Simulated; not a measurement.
# ZnGeP2 (P-4m2): phonons and vibrational spectra, part 2 of 2

Aim: the vibrations of ZnGeP2 (P-4m2), their spectra, and whether the structure is stable.

DFT LDA, scalar-relativistic, plane waves, PAW.

So far. Step 4 (Tight relaxation): The largest force component left is 0.40 meV/Å and the pressure is -0.004 GPa, within the tolerances set. The cell now holds 19.16 Å³/atom. The relaxed cell has a = 3.770, c = 5.392 Å (conventional setting).

**5. Zone-centre response**

The zone centre is the only wavevector solved here; it holds the modes that light can see, as far as symmetry allows. No field response is asked.

Contents of input.yaml:

```yaml
crystal:
  lattice:
    - [3.7696263083, 0.0, 0.0]
    - [0.0, 3.7696263083, 0.0]
    - [0.0, 0.0, 5.3924340553]
  atoms:
    - { symbol: Zn, position: [0.0, 0.0, 0.0] }
    - { symbol: Ge, position: [0.5, 0.5, 0.5] }
    - { symbol: P, position: [0.0, 0.5, 0.243657739] }
    - { symbol: P, position: [0.5, 0.0, 0.756342261] }
kpoints:
  mp_grid: { grid: [8, 8, 6] }
hamiltonian:
  xc: lda
scf:
  occupations: { method: gaussian, width: 0.01 }
output:
  eigenvalues: true
phonons:
  method: dfpt
```

Launch:

```
$ dft run input.yaml --threads 4 --pin off --max-ram 7168MiB --backend cpu --events-out ev --progress --plain --runs-dir out
```

Numbers of over 12 decimals in the logs are rounded to 6 here.

What it wrote:

```text
zone centre: on kpoints.mp_grid the ground state, and the responses unless they are solved on pairs of k-points, stand on 100 of the mesh's 384 k-points, reduced under 4 symmetry operations, with k and −k counted as one. Each operation leaves every solved displacement unchanged or reverses it
[...]
Crystal: 4 atoms, lattice volume = 76.627 Å³
Basis set: ecut = 420 eV, 1475 PW (Γ), exchange–correlation on 54×54×80 points (8 copies of the dense FFT grid, shifted against one another)
Bands: 22, of which v1, the nominal top of the filled ones, is band 18 counted from 1 (17 counted from 0)
Symmetry: 8 space group operations
k-points: 100 of 384 (irreducible under 4 space group operations, time reversal used)
[...]
SCF iter   1: F=—  HF=-8914.672211 eV  |F-HF|=—  |Δ(HF+E_count)|=         —  Δρ=5.27e-3  dr2=1.63e-2  ethr=1.77e-3  ⟨swp⟩=7.0  Hψ=11962  notcnv=0
[...]
SCF iter  11: F=-8914.664537 eV  HF=-8914.664537 eV  |F-HF|=1.82e-12  |Δ(HF+E_count)|=  1.09e-11  Δρ=3.53e-8  dr2=1.14e-12  ethr=1.00e-12  ⟨swp⟩=7.4  Hψ=11693  notcnv=0
SCF 1 converged in 11 iterations: F = -8914.664537 eV  dr2 = 1.14e-12
[...]
DFPT response loops at Γ: preconditioner auto → Resta (q_TF=auto, 2.406 Å⁻¹)  ε∞=22.9 (no band partly filled); β = 1.00, the filter's whole step (`scf.mixing.beta` (0.50) is not read by the response loops at its default; to damp them type it under 1.00, their step now; it binds the ground state too); Broyden in place of MSR1
SCF converged after 11 iterations
Free energy (F): -8914.664537 eV
[...]
Internal energy: -8914.664537 eV  (E = F + TS)
E sigma→0 (E₀):  -8914.664537 eV
Fermi energy:    7.894441 eV
[...]
--- Band table (eV; the first three rows and the last of 100) ---
  k-point 0: bands = [... 14 lower, 4.3620, 7.6328, 7.8375, 7.8375, 8.1402, 8.6007, 10.5682, 11.0212]
  k-point 1: bands = [... 14 lower, 4.4704, 6.6394, 7.4624, 7.4624, 8.4973, 8.8550, 11.0951, 11.3611]
  k-point 2: bands = [... 14 lower, 4.7454, 5.2661, 6.7951, 6.7951, 8.6450, 9.1753, 11.2165, 12.0081]
  k-point 99: bands = [... 14 lower, 3.1537, 3.7411, 3.7411, 4.3201, 11.0621, 11.8358, 11.8358, 12.7830]
--- Phonons (Γ-DFPT): 7 representative perturbations + reference, on 100 of 384 k-points (Σ response iterations 23) ---
  k mesh reduced under 4 symmetry operations, with k and −k counted as one. Each operation leaves every solved displacement unchanged or reverses it
  ASR residual: 3.072e-5 → 0.000e0 eV/Å²; symmetrization residual: 3.218e-6 eV/Å²
  ASR residual per site (eV/Å²): 3.07e-5 1.30e-5 2.96e-5 2.96e-5
  Γ frequencies (cm⁻¹): 0.00 0.00 0.00 93.67 93.67 231.05 351.41 351.41 356.60 356.60 364.39 381.37
  non-analytic LO–TO correction: not included (Born effective charges unavailable; polar crystals: no LO–TO splitting at Γ)
```

It took 92 s on 4 threads of Arm Neoverse N1, shared host; peak memory 0.91 GiB.

In the SCF lines HF is the Harris–Foulkes energy and dr2 the Hartree energy of the density residual, in eV; the loop may stop once dr2 is under the threshold and the program's other checks hold. Hψ counts applications of the Hamiltonian.

This step gave:

| Item | Value |
| --- | --- |
| sum-rule residual before enforcement | 3.07e-5 eV/Å² |
| point group | -42m |
| highest optical mode at the zone centre (no LO-TO term) | 381.4 cm⁻¹ |
| lowest optical zone-centre mode | 93.67 cm⁻¹ |

Without the LO-TO term. Patterns of degenerate modes are one choice out of their space. Modes at Γ, with each element's share of the kinetic energy:

```
mode  frequency (cm⁻¹)  symmetry  Zn %  Ge %  P %
   1               0.0  acoustic    33    36   31
   2               0.0  acoustic    33    36   31
   3               0.0  acoustic    33    36   31
   4              93.7         E    41    36   23
   5              93.7         E    41    36   23
   6             231.1        B2    65    30    6
   7             351.4         E    10    13   77
   8             351.4         E    10    13   77
   9             356.6         E    16    15   69
  10             356.6         E    16    15   69
  11             364.4        A1     0     0  100
  12             381.4        B2     3    34   63
```

Displacements in mode 5 (93.7 cm⁻¹), the largest set to 1:
```
Zn1  0.00  1.00  0.00
Ge2  0.00 -0.89  0.00
P3   0.00  0.74  0.00
P4   0.00 -0.78  0.00
```

Displacements in mode 7 (351.4 cm⁻¹), the largest set to 1:
```
Zn1  0.02  0.32  0.00
Ge2 -0.02 -0.35  0.00
P3   0.05 -0.86  0.00
P4  -0.04  1.00  0.00
```

Before it was imposed, the acoustic sum rule was missed by 3.1e-5 eV/Å². Small misses are needed for a sound result but don't prove that mesh and cutoff are converged. The lowest optical mode is real, 93.7 cm⁻¹.

**6. Isotope substitution, element Ge, natural mass 72.63 amu**

An isotope changes the mass and not the force constants, so no new electronic calculation is needed; the shifts show which modes move this element.

The same force constants with the mass of Ge changed from 72.630 to 75.921 u (phonopy, no LO-TO term). Both lists are sorted by frequency; levels can cross, so a row need not hold one and the same mode. Modes under 3 cm⁻¹ are left out. Isotope shifts, by row:

```
    q  rank  natural mass (cm⁻¹)  changed mass (cm⁻¹)
0 0 0     4                93.67                92.93
0 0 0     5                93.67                92.93
0 0 0     6                231.1                229.5
0 0 0     7                351.4                350.2
0 0 0     8                351.4                350.2
0 0 0     9                356.6                355.7
0 0 0    10                356.6                355.7
0 0 0    11                364.4                364.4
0 0 0    12                381.4                378.6
```

A mode of this element alone would shift by -2.19 %. The highest zone-centre frequency without the field goes from 381.4 to 378.6 cm⁻¹ (-0.7 %). The product of the frequency ratios over all optical modes at Γ is 0.959; the product rule, (m/m′)^(3k/2) (M′/M)^(3/2) with k = 1 such atoms and M the mass of the cell, gives 0.959.

**7. Another isotope, element Zn, natural mass 65.38 amu**

The same for Zn, from 65.38 to 67.92 u.

A mode of this element alone would shift by -1.89 %. The highest zone-centre frequency without the field goes from 381.4 to 381.2 cm⁻¹ (-0.0 %). The product of the frequency ratios over all optical modes at Γ is 0.962; the product rule, (m/m′)^(3k/2) (M′/M)^(3/2) with k = 1 such atoms and M the mass of the cell, gives 0.962.

**8. Summary of results**

| Quantity | Value |
| --- | --- |
| space group after relaxation (within 0.01 Å) | P-4m2 |
| volume per atom | 19.2 Å³ |
| gap on the k-mesh | 0.114 eV |
| highest optical mode at the zone centre (no LO-TO term) | 381 cm⁻¹ |
| lowest optical zone-centre mode | 93.7 cm⁻¹ |
| imaginary modes at Γ (the only wavevector solved) | none |

In words: The structure is stable against zone-centre distortions, since no mode there is imaginary; runs at other wavevectors are not part of this account. Without the field, the optical modes at Γ span 94 to 381 cm⁻¹. The dispersion is not part of this account. These are harmonic frequencies at zero temperature: anharmonic shifts, linewidths and thermal expansion are left out.

[Logs are printed without paths, hosts, clocks, repeated set-up lines and the standing remarks that a program may print on its own settings, such as how far it seeks lower states.]

[Hosts, paths, dates, database ids (printed as entryN), source tags and the programs' standing remarks are cut or masked in the printed files.]
